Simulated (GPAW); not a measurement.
## GdS: which magnetic order is lowest

A self-consistent run ends on one state, which hangs on the start. Several orders of GdS are started in GPAW and their energies compared.

Calculated with GPAW 26.7.0; PBE with U = 6 eV on Gd f; plane waves with GPAW's PAW setups, scalar-relativistic.

## Step 1: Set-up

The structure is cubic, space group Fm-3m (No. 225). The conventional cell has a = 5.591 Å, b = 5.591 Å, c = 5.591 Å, α = 90.00°, β = 90.00°, γ = 90.00°. Nearest to Gd lie 6 S at 2.80 Å. Nearest to S lie 6 Gd at 2.80 Å. Farther neighbours and most contacts between anions are not listed.

The cell comes from a database of computed structures and need not be the stable phase.

## Step 2: Start 1: ferro +

Parallel moments need no larger cell; this start tests for a ferromagnetic state only. A Hubbard term is added for the open shell, at a value in common use.

File order1.py:

```python
import json
import numpy as np
from ase import Atoms
from ase.parallel import paropen, parprint
from gpaw import GPAW

atoms = Atoms(['Gd', 'S'],
    cell=[[0.0, 2.7955984, 2.7955984],
         [2.7955984, 0.0, 2.7955984],
         [2.7955984, 2.7955984, 0.0]],
    scaled_positions=[[0.0, 0.0, 0.0],
         [0.5, 0.5, 0.5]],
    pbc=True,
    magmoms=[7.0, 0.0])
atoms.calc = GPAW(mode={'name': 'pw', 'ecut': 700},
    xc='PBE',
    kpts={'size': (8, 8, 8), 'gamma': True},
    occupations={'name': 'fermi-dirac', 'width': 0.05},
    convergence={'density': 1e-05, 'energy': 1e-05},
    maxiter=200,
    setups={'Gd': ':f,6.0'},
    symmetry={'tolerance': 1e-4},
    txt='order1.txt')
e = atoms.get_potential_energy(force_consistent=True)
res = {'free_energy': e, 'energy_sigma0': atoms.get_potential_energy(), 'fermi_energy': atoms.calc.get_fermi_level()}
res['moments'] = atoms.get_magnetic_moments().tolist()
res['total'] = atoms.get_magnetic_moment()
parprint('site moments (muB):', np.round(res['moments'], 3))
parprint(f"total moment: {res['total']:.3f} muB")
parprint(f'free energy: {e:.6f} eV')
atoms.calc.write('order1.gpw')
with paropen('results.json', 'w') as f:
    json.dump(res, f)
```

The run is started by

```bash
> OMP_NUM_THREADS=1 mpirun -n 4 gpaw python order1.py > order1.log
```

The log of the run:

```text
site moments (muB): [ 6.985 -0.031]
total moment: 7.212 muB
free energy: -21.747568 eV

--- order1.txt ---
Input parameters:
  mode=PW(ecut=700),
  convergence={'density': 1e-05, 'energy': 1e-05},
  kpts=MonkhorstPack(size=(8, 8, 8), gamma=True),
  maxiter=200,
  occupations=Occupations(name='fermi-dirac', width=0.05),
  setups={'Gd': ':f,6.0'},
  symmetry=Symmetry(tolerance=0.0001),
  xc=XC(name='PBE')

Diagonalizing LCAO Hamiltonian
Converting LCAO to pw mode

                S

       Gd

Atoms  # Å, Bohr magnetons
|   | symbol |        x |        y |        z |    initial magnetic moments |
|---|--------|----------|----------|----------|-----------------------------|
| 0 |     Gd | 0.000000 | 0.000000 | 0.000000 | ( 0.0000,  0.0000,  7.0000) |
| 1 |      S | 2.795598 | 2.795598 | 2.795598 | ( 0.0000,  0.0000,  0.0000) |

Unit cell  # Å
| periodic |        x |        y |        z |  lengths |    angles |
|----------|----------|----------|----------|----------|-----------|
|      yes | 0.000000 | 2.795598 | 2.795598 | 3.953573 | 60.000000 |
|      yes | 2.795598 | 0.000000 | 2.795598 | 3.953573 | 60.000000 |
|      yes | 2.795598 | 2.795598 | 0.000000 | 3.953573 | 60.000000 |

Number of symmetries: 48

BZ-sampling:
  Number of BZ points: 512
  Number of IBZ points: 29

  Monkhorst-Pack size: [8, 8, 8]
  Monkhorst-Pack shift: [0.0625, 0.0625, 0.0625]

K-points  # in reciprocal-cell coordinates
|     |                                coordinates |     weight |
|-----|--------------------------------------------|------------|
|   0 | (  0.00000000,   0.00000000,   0.00000000) | 0.00195312 |
|   1 | (  0.12500000,   0.12500000,   0.00000000) | 0.01171875 |
|   2 | (  0.12500000,   0.12500000,   0.12500000) | 0.01562500 |
|   3 | (  0.25000000,   0.12500000,   0.12500000) | 0.02343750 |
|   4 | (  0.25000000,   0.25000000,   0.00000000) | 0.01171875 |
|   5 | (  0.25000000,   0.25000000,   0.12500000) | 0.04687500 |
|   6 | (  0.25000000,   0.25000000,   0.25000000) | 0.01562500 |
|   7 | (  0.37500000,   0.25000000,  -0.37500000) | 0.04687500 |
|   8 | (  0.37500000,   0.25000000,   0.12500000) | 0.04687500 |
|   9 | (  0.37500000,   0.25000000,   0.25000000) | 0.04687500 |
| ... |                                            |            |
|  28 | (  0.50000000,   0.50000000,   0.50000000) | 0.00781250 |

Plane wave coefficients: 1856
Cutoff: 700.0 eV

Spin-components: 2 (collinear spins)
Bands:           23
Projectors:      13
Spin-degeneracy: 1
Datatype:        complex128

Parallelization:
  kpt:    4
  domain: 1
  band:   1

Density:
  Valence electrons: 24.0
  Components: 2
  Grid points: [25 25 25]
  Charge: 0.0  # |e|

Potential:
  Grid points: [25 25 25]

species:
  Gd:
    name:    Gadolinium
    Z:       64.0
    valence: 18
    core:    46
    charge:  0.0  # [|e|]
    Hubbard: {U: 6.0,  # eV
              l: 3,
              scale: True}
    compensation charges:
      type: gauss
      rc: 0.35  # [Å]
      lmax: 2
    cutoffs:
      filter: 1.17  # [Å]
      core: 1.83  # [Å]
    projectors
    | kind |    occ | energy [eV] | rcut [Å] |
    |------|--------|-------------|----------|
    |   5s |  2.000 |     -49.740 |    1.164 |
    |   6s |  2.000 |      -4.126 |    1.164 |
    |   5p |  6.000 |     -27.264 |    1.164 |
    |   6p |  0.000 |      -1.333 |    1.164 |
    |   5d |  1.000 |      -2.532 |    1.164 |
    |   4f |  7.000 |      -8.689 |    1.164 |
    |    d |        |      24.679 |    1.164 |
    |    f |        |      18.522 |    1.164 |

    Using partial waves for Gd as LCAO basis

  S:
    name:    Sulfur
    Z:       16.0
    valence: 6
    core:    10
    charge:  0.0  # [|e|]
    compensation charges:
      type: gauss
      rc: 0.24  # [Å]
      lmax: 2
    cutoffs:
      filter: 1.77  # [Å]
      core: 1.66  # [Å]
    projectors
    | kind |    occ | energy [eV] | rcut [Å] |
    |------|--------|-------------|----------|
    |   3s |  2.000 |     -17.254 |    0.974 |
    |   3p |  4.000 |      -7.008 |    0.979 |
    |    s |        |       9.957 |    0.974 |
    |    p |        |      20.203 |    0.979 |
    |    d |        |       0.000 |    0.900 |

    Using partial waves for S as LCAO basis

Reference energy: -317559.193823  # eV

eigensolver:
  PPCG
  Converge bands: occupied
  niter=2

density mixing:
  MSR1-Mixer
  Pratt-step length: 0.05
  Maximum mixing coefficient: 0.75
  Old densities: 10
  SVD Regularization: 0.005
  Good broyden scale: 1.0
  Trust region scale: 1.0
  Backstep threshold: 4.0
  History deletion threshold: 6.0
  Fourier metric: weight=20.0, sigma=0.015

occupation numbers:
  Fermi-Dirac:
    width: 0.0500  # eV

poisson solver:
  ecut: 5600.0  # eV

xc functional:
  name: PBE with 2 nearest neighbor stencil

convergence criteria:
- Maximum integral of absolute [dens]ity change: 1e-05 electrons / valence electron
- Maximum [total energy] change in last 3 cyles: 1e-05 eV / valence electron
- Maximum integral of absolute [eigenst]ate change: 4e-08 eV^2 / valence electron
maximum number of iterations: 200

SCF iterations
|iter     |      energy | eigst |  dens |  magmom |
|---------|-------------|-------|-------|---------|
|iter:   1|       0s |  -26.628573 | +0.09 |       |  +6.9972|
|iter:   2|       1s |  -25.024749 | -1.36 | -0.94 |  +6.9973|
|iter:   3|       2s |  -22.167561 | -0.57 | -1.01 |  +7.0806|
|iter:   4|       3s |  -21.733941 | -1.11 | -1.28 |  +7.1694|
|iter:   5|       4s |  -21.765683 | -1.77 | -1.56 |  +7.2292|
|iter:   6|       5s |  -21.744697 | -2.86 | -1.88 |  +7.2143|
|iter:   7|       6s |  -21.743020 | -3.38 | -2.18 |  +7.2153|
|iter:   8|       7s |  -21.743028 | -5.08 | -2.92 |  +7.2145|
|iter:   9|       8s |  -21.743029c| -6.37 | -3.50 |  +7.2136|
|iter:  10|       9s |  -21.743026c| -7.60c| -4.10 |  +7.2130|
|iter:  11|      10s |  -21.743023c| -8.05c| -4.40 |  +7.2122|
|iter:  12|      10s |  -21.743022c| -8.21c| -5.00 |  +7.2120|
|iter:  13|      11s |  -21.743022c| -9.08c| -5.62c|  +7.2120|

Converged in 13 steps
Energy contributions relative to reference atoms: (reference = -317559.193823)

Energy contributions:
  Kinetic:          47.781981
  Coulomb:         -43.135712
  Zero:             -0.481609
  External:          0.000000
  Xc:              -25.903137
  Entropy:          -0.009091
  Spinorbit:         0.000000
  ----------------------------
  Free energy:     -21.747568
  Extrapolated:    -21.743022

dipole moment: (-31.222358, -31.222358, -31.222358)  # |e|*Ang

Total magnetic moment: (0.000000, 0.000000, 7.211969)

Local magnetic moments
|        x |        y |         z |
|----------|----------|-----------|
| 0.000000 | 0.000000 |  6.984821 |  # Gd   0
| 0.000000 | 0.000000 | -0.030597 |  # S    1

Fermi level: 10.889
Eigenvalues  # (at kpt = [0.000, 0.000, 0.000])
| band index |      eig [eV] | occ [0-1] |      eig [eV] | occ [0-1] |
|------------|---------------|-----------|---------------|-----------|
|          0 |       -35.221 |     1.000 |       -32.060 |     1.000 |
|        ... |               |           |               |           |
|          5 |         2.311 |     1.000 |         7.410 |     1.000 |
|          6 |         2.311 |     1.000 |         7.410 |     1.000 |
|          7 |         2.311 |     1.000 |         7.410 |     1.000 |
|          8 |         2.388 |     1.000 |        11.151 |     0.005 |
|          9 |         2.444 |     1.000 |        11.151 |     0.005 |
|         10 |         2.444 |     1.000 |        11.151 |     0.005 |
|         11 |         2.444 |     1.000 |        12.078 |     0.000 |
|         12 |         7.696 |     1.000 |        12.078 |     0.000 |
|         13 |         7.696 |     1.000 |        12.156 |     0.000 |
|         14 |         7.696 |     1.000 |        13.260 |     0.000 |
|         15 |        10.475 |     1.000 |        13.784 |     0.000 |
|         16 |        10.475 |     1.000 |        13.784 |     0.000 |
|         17 |        10.475 |     1.000 |        13.784 |     0.000 |
|         18 |        11.356 |     0.000 |        14.011 |     0.000 |
|         19 |        11.356 |     0.000 |        14.011 |     0.000 |
|         20 |        11.729 |     0.000 |        14.011 |     0.000 |
|        ... |               |           |               |           |
|         22 |        23.538 |     0.000 |        24.279 |     0.000 |

No gap
No difference between direct/indirect transitions
```

The job ended after 17 s (4 MPI ranks of Intel Xeon 6975P-C (Granite Rapids), shared host; peak memory 0.88 GiB).

Numbers from this step:

```
magnetization  : 7.212 μB
final state    : ferromagnetic
largest moment : 6.985 μB
```

After 13 cycles the largest moment stands at 6.98 μB.

## Step 3: Run 2 (antiferro q=(0,0,1/2) +-)

An opposed order shows whether the pairs that it reverses prefer unlike signs.

This order needs a doubled cell of 4 atoms. Its mesh is chosen so that both cells sample the same points.

order2.py is the script of step 2 with these lines changed:

```diff
@@ -6,13 +6,15 @@
 
-atoms = Atoms(['Gd', 'S'],
+atoms = Atoms(['Gd', 'Gd', 'S', 'S'],
     cell=[[0.0, 2.7955984, 2.7955984],
          [2.7955984, 0.0, 2.7955984],
-         [2.7955984, 2.7955984, 0.0]],
+         [5.59119679, 5.59119679, 0.0]],
     scaled_positions=[[0.0, 0.0, 0.0],
-         [0.5, 0.5, 0.5]],
+         [0.0, 0.0, 0.5],
+         [0.5, 0.5, 0.25],
+         [0.5, 0.5, 0.75]],
     pbc=True,
-    magmoms=[7.0, 0.0])
+    magmoms=[7.0, -7.0, 0.0, 0.0])
 atoms.calc = GPAW(mode={'name': 'pw', 'ecut': 700},
     xc='PBE',
-    kpts={'size': (8, 8, 8), 'gamma': True},
+    kpts={'size': (8, 8, 4), 'gamma': True},
     occupations={'name': 'fermi-dirac', 'width': 0.05},
@@ -22,3 +24,3 @@
     symmetry={'tolerance': 1e-4},
-    txt='order1.txt')
+    txt='order2.txt')
 e = atoms.get_potential_energy(force_consistent=True)
@@ -30,3 +32,3 @@
 parprint(f'free energy: {e:.6f} eV')
-atoms.calc.write('order1.gpw')
+atoms.calc.write('order2.gpw')
 with paropen('results.json', 'w') as f:
```

The run is started by

```bash
> OMP_NUM_THREADS=1 mpirun -n 4 gpaw python order2.py > order2.log
```

The log of the run:

```text
site moments (muB): [ 7.001 -7.001 -0.    -0.   ]
total moment: 0.000 muB
free energy: -43.541474 eV

--- order2.txt ---
Input parameters:
  mode=PW(ecut=700),
  convergence={'density': 1e-05, 'energy': 1e-05},
  kpts=MonkhorstPack(size=(8, 8, 4), gamma=True),
  maxiter=200,
  occupations=Occupations(name='fermi-dirac', width=0.05),
  setups={'Gd': ':f,6.0'},
  symmetry=Symmetry(tolerance=0.0001),
  xc=XC(name='PBE')

Diagonalizing LCAO Hamiltonian
Converting LCAO to pw mode

                         S
                S

                Gd
       Gd

Atoms  # Å, Bohr magnetons
|   | symbol |        x |        y |        z |    initial magnetic moments |
|---|--------|----------|----------|----------|-----------------------------|
| 0 |     Gd | 0.000000 | 0.000000 | 0.000000 | ( 0.0000,  0.0000,  7.0000) |
| 1 |     Gd | 2.795598 | 2.795598 | 0.000000 | ( 0.0000,  0.0000, -7.0000) |
| 2 |      S | 2.795598 | 2.795598 | 2.795598 | ( 0.0000,  0.0000,  0.0000) |
| 3 |      S | 5.591197 | 5.591197 | 2.795598 | ( 0.0000,  0.0000,  0.0000) |

Unit cell  # Å
| periodic |        x |        y |        z |  lengths |    angles |
|----------|----------|----------|----------|----------|-----------|
|      yes | 0.000000 | 2.795598 | 2.795598 | 3.953573 | 60.000000 |
|      yes | 2.795598 | 0.000000 | 2.795598 | 3.953573 | 60.000000 |
|      yes | 5.591197 | 5.591197 | 0.000000 | 7.907146 | 60.000000 |

Number of symmetries: 4

BZ-sampling:
  Number of BZ points: 256
  Number of IBZ points: 78

  Monkhorst-Pack size: [8, 8, 4]
  Monkhorst-Pack shift: [0.0625, 0.0625, 0.125]

Plane wave coefficients: 3706
Cutoff: 700.0 eV

Spin-components: 2 (collinear spins)
Bands:           33
Projectors:      26
Spin-degeneracy: 1
Datatype:        complex128

Parallelization:
  kpt:    4
  domain: 1
  band:   1

Density:
  Valence electrons: 48.0
  Components: 2
  Grid points: [25 25 49]
  Charge: 0.0  # |e|

Potential:
  Grid points: [25 25 49]

[... setups left out ...]
Reference energy: -635118.387646  # eV

eigensolver:
  PPCG
  Converge bands: occupied
  niter=2

density mixing:
  MSR1-Mixer
  Pratt-step length: 0.05
  Maximum mixing coefficient: 0.75
  Old densities: 10
  SVD Regularization: 0.005
  Good broyden scale: 1.0
  Trust region scale: 1.0
  Backstep threshold: 4.0
  History deletion threshold: 6.0
  Fourier metric: weight=20.0, sigma=0.015

occupation numbers:
  Fermi-Dirac:
    width: 0.0500  # eV

poisson solver:
  ecut: 5600.0  # eV

xc functional:
  name: PBE with 2 nearest neighbor stencil

convergence criteria:
- Maximum integral of absolute [dens]ity change: 1e-05 electrons / valence electron
- Maximum [total energy] change in last 3 cyles: 1e-05 eV / valence electron
- Maximum integral of absolute [eigenst]ate change: 4e-08 eV^2 / valence electron
maximum number of iterations: 200

SCF iterations
|iter     |      energy | eigst |  dens |  magmom |
|---------|-------------|-------|-------|---------|
|iter:   1|       0s |  -53.223832 | +1.32 |       |  +0.0000|
|iter:   2|       5s |  -50.128688 | -0.43 | -0.93 |  +0.0000|
|iter:   3|      11s |  -44.249249 | -0.17 | -1.01 |  -0.0000|
|iter:   4|      18s |  -43.509790 | -0.79 | -1.30 |  -0.0001|
|iter:   5|      25s |  -43.567442 | -1.39 | -1.59 |  -0.0000|
|iter:   6|      30s |  -43.534808 | -2.31 | -1.94 |  -0.0001|
|iter:   7|      36s |  -43.533242 | -3.06 | -2.24 |  +0.0002|
|iter:   8|      43s |  -43.533309 | -3.92 | -3.17 |  -0.0005|
|iter:   9|      49s |  -43.533229c| -4.59 | -3.28 |  +0.0000|
|iter:  10|      55s |  -43.533240c| -5.57 | -3.71 |  -0.0000|
|iter:  11|      62s |  -43.533242c| -6.56 | -4.05 |  -0.0000|
|iter:  12|      68s |  -43.533243c| -7.08 | -4.51 |  -0.0000|
|iter:  13|      71s |  -43.533243c| -7.66c| -4.95 |  -0.0000|
|iter:  14|      75s |  -43.533243c| -8.04c| -5.37c|  +0.0000|

Converged in 14 steps
Energy contributions relative to reference atoms: (reference = -635118.387646)

Energy contributions:
  Kinetic:          95.716003
  Coulomb:         -86.404583
  Zero:             -0.976716
  External:          0.000000
  Xc:              -51.859716
  Entropy:          -0.016463
  Spinorbit:         0.000000
  ----------------------------
  Free energy:     -43.541474
  Extrapolated:    -43.533243

dipole moment: (-62.435693, -62.435693, -62.435694)  # |e|*Ang

Total magnetic moment: (0.000000, 0.000000, 0.000001)

Local magnetic moments
|        x |        y |         z |
|----------|----------|-----------|
| 0.000000 | 0.000000 |  7.001337 |  # Gd   0
| 0.000000 | 0.000000 | -7.001337 |  # Gd   1
| 0.000000 | 0.000000 | -0.000000 |  # S    2
| 0.000000 | 0.000000 | -0.000000 |  # S    3

Fermi level: 10.889
Eigenvalues  # (at kpt = [0.000, 0.000, 0.000])
| band index |      eig [eV] | occ [0-1] |      eig [eV] | occ [0-1] |
|------------|---------------|-----------|---------------|-----------|
|          0 |       -35.205 |     1.000 |       -35.205 |     1.000 |
|        ... |               |           |               |           |
|         18 |         5.683 |     1.000 |         5.683 |     1.000 |
|         19 |         5.683 |     1.000 |         5.683 |     1.000 |
|         20 |         7.545 |     1.000 |         7.545 |     1.000 |
|         21 |         7.551 |     1.000 |         7.551 |     1.000 |
|         22 |         7.551 |     1.000 |         7.551 |     1.000 |
|         23 |        10.765 |     0.923 |        10.765 |     0.923 |
|         24 |        10.765 |     0.923 |        10.765 |     0.923 |
|         25 |        10.770 |     0.916 |        10.770 |     0.916 |
|         26 |        11.699 |     0.000 |        11.699 |     0.000 |
|         27 |        11.699 |     0.000 |        11.699 |     0.000 |
|         28 |        11.937 |     0.000 |        11.937 |     0.000 |
|         29 |        12.732 |     0.000 |        12.732 |     0.000 |
|         30 |        13.685 |     0.000 |        13.753 |     0.000 |
|         31 |        13.753 |     0.000 |        13.997 |     0.000 |
|         32 |        13.997 |     0.000 |        13.997 |     0.000 |

No gap
No difference between direct/indirect transitions
```

Elapsed: 93 s, on 4 MPI ranks; peak memory 1.4 GiB; 6.2 min of CPU time.

Spin moment in the augmentation sphere by atom:

| atom | spin moment in the augmentation sphere (μB) |
| --- | --- |
| Gd1 | 7.00 |
| Gd2 | -7.00 |
| S3 | 0.00 |
| S4 | 0.00 |

This step gave:

- magnetization: 0 μB
- final state: antiferromagnetic

It lies 23.2 meV a seeded atom under the first start, and its largest moment is 7.00 μB against 6.98 μB.

(Continued in part 2 of 2.)

[Logs and program files are shortened in this print: banners, set-up blocks, solver, clock and traceback lines can be left out without a mark of their own.]

[Logs are printed without paths, hosts, clocks, repeated set-up lines and the standing remarks that a program may print on its own settings, such as how far it seeks lower states.]

[Hosts, paths, dates, database ids (printed as entryN), source tags and the programs' standing remarks are cut or masked in the printed files.]

[Where a cell is said to come from a database of computed structures, the database is the Materials Project.]
